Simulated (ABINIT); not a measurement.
# A single-oscillator fit to the refractive index of SrCl₂, tested nearer the absorption edge

SrCl₂ in the fluorite structure is a transparent host for luminescent ions. Its refractive index governs how much emitted light is trapped in the crystal, and its group index sets the transit time of a light pulse. I have a computed dielectric function and want to know whether two points of it, both well below the edge, fix a formula that can be trusted at shorter wavelengths.

## From a spectrum to one oscillator

The cubic crystal has a single index. Below the edge ε₂ = 0, so n² = ε₁, and the Kramers–Kronig relation gives

n² − 1 = (2/π) ∫ E′ ε₂(E′) dE′ / (E′² − E²)

The edge that counts here is the direct one. The least gap is indirect and carries no dipole strength while the ions are held fixed.

Far below the edge the denominator varies slowly with E, so the detailed shape of ε₂ should matter little. I therefore replace the whole absorption by one line at E₀, with its strength expressed through E_d. This is Wemple and DiDomenico's form:

n² − 1 = E_d E₀ / (E₀² − E²)

Its reciprocal is a straight line in E², which two points determine:

y = 1/(n² − 1) = E₀/E_d − E²/(E₀E_d) = y₀ − sE²

To see what E₀ means, I expand both expressions for n² − 1 in E² and match the first two terms. With M₋₁ and M₋₃ the integrals of ε₂/E′ and ε₂/E′³,

E₀² = M₋₁/M₋₃

So E₀² is an average of E′² with weight ε₂/E′³. This holds strictly for a fit in the limit of low photon energy, and approximately for mine.

| quantity | symbol | value | unit | origin |
| --- | --- | --- | --- | --- |
| origin of the cell | cell | measured (diffraction) | – | structure |
| k-point mesh of the calculation | k | 8×8×8 | – | setting of the run |
| Lorentzian broadening of the spectrum | η | 0.05 | eV | setting of the run |
| least direct gap | E_g^dir | 5.512 | eV | computed [1] |
| first photon energy | E_a | 1.375 | eV | chosen condition |
| ε₁ there | ε_a | 3.2649 | – | computed [2] |
| second photon energy | E_b | 2.75 | eV | chosen condition |
| ε₁ there | ε_b | 3.4355 | – | computed [2] |
| photon energy of the prediction | E_c | 4.125 | eV | chosen condition |
| least gap (indirect), without dipole strength at fixed ions | E_g^ind | 5.343 | eV | computed [1] |

[1] Computed: ABINIT 10.8.3, DFT, PBE, plane waves with norm-conserving potentials (PseudoDojo), scalar-relativistic, ground state, bands on a dense mesh and velocity matrix elements.

[2] Computed: ABINIT 10.8.3, DFT, PBE, plane waves with norm-conserving potentials (PseudoDojo), scalar-relativistic, independent-particle linear optical response without local fields.

Constants: hc = 1239.8 eV nm.

The three photon energies lie near a quarter, a half and three quarters of the direct gap. The first two are for the fit, the third for the test.

## The fit

The ordinates at the two lower energies are

y_a = 1/(3.2649 − 1) = 0.44152

y_b = 1/(3.4355 − 1) = 0.41059

Their difference over the difference in E² gives the slope, with its sign reversed:

s = (y_a − y_b)/(E_b² − E_a²) = 0.03093/(5.672 eV²) = 0.005453 eV⁻²

Going back from E_a to zero energy gives the intercept:

y₀ = y_a + sE_a² = 0.44152 + 0.005453 × 1.375² = 0.45183

The oscillator follows:

E₀ = √(y₀/s) = √(0.45183/0.005453) eV = 9.10 eV

E_d = 1/√(y₀s) = 1/√(0.45183 × 0.005453) eV = 20.1 eV

E₀/E_g(direct) = 9.10/5.512 = 1.65

The effective line thus sits far above the edge.

## What it predicts

The static limit, for the electrons alone, is

n²(0) = 1 + 1/y₀ = 1 + 1/0.45183 = 3.213

The test energy corresponds to a vacuum wavelength in the ultraviolet:

λ_c = hc/E_c = (1239.8 eV nm)/(4.125 eV) = 300.6 nm

There sE_c² = 0.005453 × 4.125² = 0.09279, and y₀ − sE_c² = 0.3590, so

n_c = √(1 + 1/0.3590) = 1.946

For the group index I differentiate the oscillator formula:

n_g = n + E dn/dE = n + (n² − 1)² sE²/n

With (n_c² − 1)² s = 0.04235 eV⁻²,

n_g = 1.946 + 0.04235 × 4.125²/1.946 = 2.316

| quantity | estimate | reference | unit | estimate less reference |
| --- | --- | --- | --- | --- |
| index at the third energy, against the root of the computed ε₁ | 1.946 | 1.953 (a) | – | −0.0070 (−0.4 %) |
| group index, against a centred difference of the computed index curve | 2.316 | 2.381 (a) | – | −0.065 (−2.7 %) |
| static limit, against the computed ε∞ (independent particles) | 3.213 | 3.215 (a) | – | −0.0020 (−0.1 %) |
| oscillator energy, beside the highest peak of the computed ε₂ (a related, not identical, quantity) | 9.10 | 7.590 (a) | eV | +1.51 (+19.9 %) |

(a) Full calculation, as in [2].

## Why the misses have this sign

The reference is the same independent-particle PBE spectrum from which the two inputs were taken. The comparison therefore tests the oscillator's shape, and the close agreement in the static limit is no evidence about the real crystal.

All three optical predictions fall low, and they have to. Let x = E², and write the true n² − 1 as a sum of many lines with positive strengths wᵢ:

f(x) = Σ wᵢ/Dᵢ, with Dᵢ = Eᵢ² − x

Differentiating the reciprocal twice gives

d²(1/f)/dx² = 2[(Σ wᵢ/Dᵢ²)² − (Σ wᵢ/Dᵢ)(Σ wᵢ/Dᵢ³)]/f³ ≤ 0

by the Cauchy–Schwarz inequality. The true curve of 1/(n² − 1) bends downwards, so a straight line through two of its points runs above it on both outer sides. The fitted index is then too small towards zero energy as well as towards the edge. The miss towards the edge is larger mainly because the test point lies much farther, in E², from the two fitted points than zero energy does. The bend also grows as the photon energy approaches the lowest transitions, which then gain weight.

The group index shows this more sharply than its 2.7 % suggests. Its dispersive part, n_g − n, is 2.316 − 1.946 = 0.370 from the oscillator and 2.381 − 1.953, roughly 0.43, from the full curve, a shortfall of about 14 %. The error in n changes the factor (n² − 1)²/n by less than 2 %, so most of the shortfall comes from the local slope, which is steeper than the fitted s.

The highest peak of ε₂ is a different quantity from E₀ and need not agree with it. That E₀ lies above the peak means that considerable absorption strength lies higher still and pulls the average up.

## Verdict and limits

An oscillator with E₀ = 9.10 eV and E_d = 20.1 eV serves well for the computed index up to three quarters of the direct gap. For pulse delay at that energy it is only a fair guide. Closer to the edge it must fail, since its only resonance lies far above the place where absorption begins.

For a real crystal the PBE spectrum is the weaker link. The true edge lies higher, and moving the same ε₂ upwards lowers both the index and its dispersion; excitons return some strength towards the edge. In the infrared, above the lattice resonance, the polar lattice lowers the index. In a static field it adds to the permittivity, which is therefore larger than n²(0).

Within the fit, the limiting input is the small difference between the two values of ε₁, 0.1706. Rounding in the fourth decimal leaves E₀ with about three figures. Since E₀ varies nearly as s^(−1/2), a difference larger by a tenth, with ε_a held fixed, would lower E₀ by about 4 %. It would raise n_c by only about 1 %, but the dispersive part of n_g by more than a tenth. Rounding is far too small to explain the misses near the edge; those belong to the single-line shape.

Wall times in the study that this comes from, which may hold more runs than are used here (ABINIT, PBE, SrCl2, 3 atoms, k-mesh 8×8×8, cutoff 70 Ry), on shared hosts:

| run | hardware | wall time |
| --- | --- | --- |
| SCF | 4 MPI ranks of Intel Xeon Platinum 8488C (Sapphire Rapids) | 90 s |
| optical spectrum | 4 threads of Intel Xeon Platinum 8488C (Sapphire Rapids) | 0.88 s |

Each time is that of one step. Some steps read the files of earlier runs, which need not all be listed here.

[Starting structures of one or more of these runs were taken from the Crystallography Open Database.]
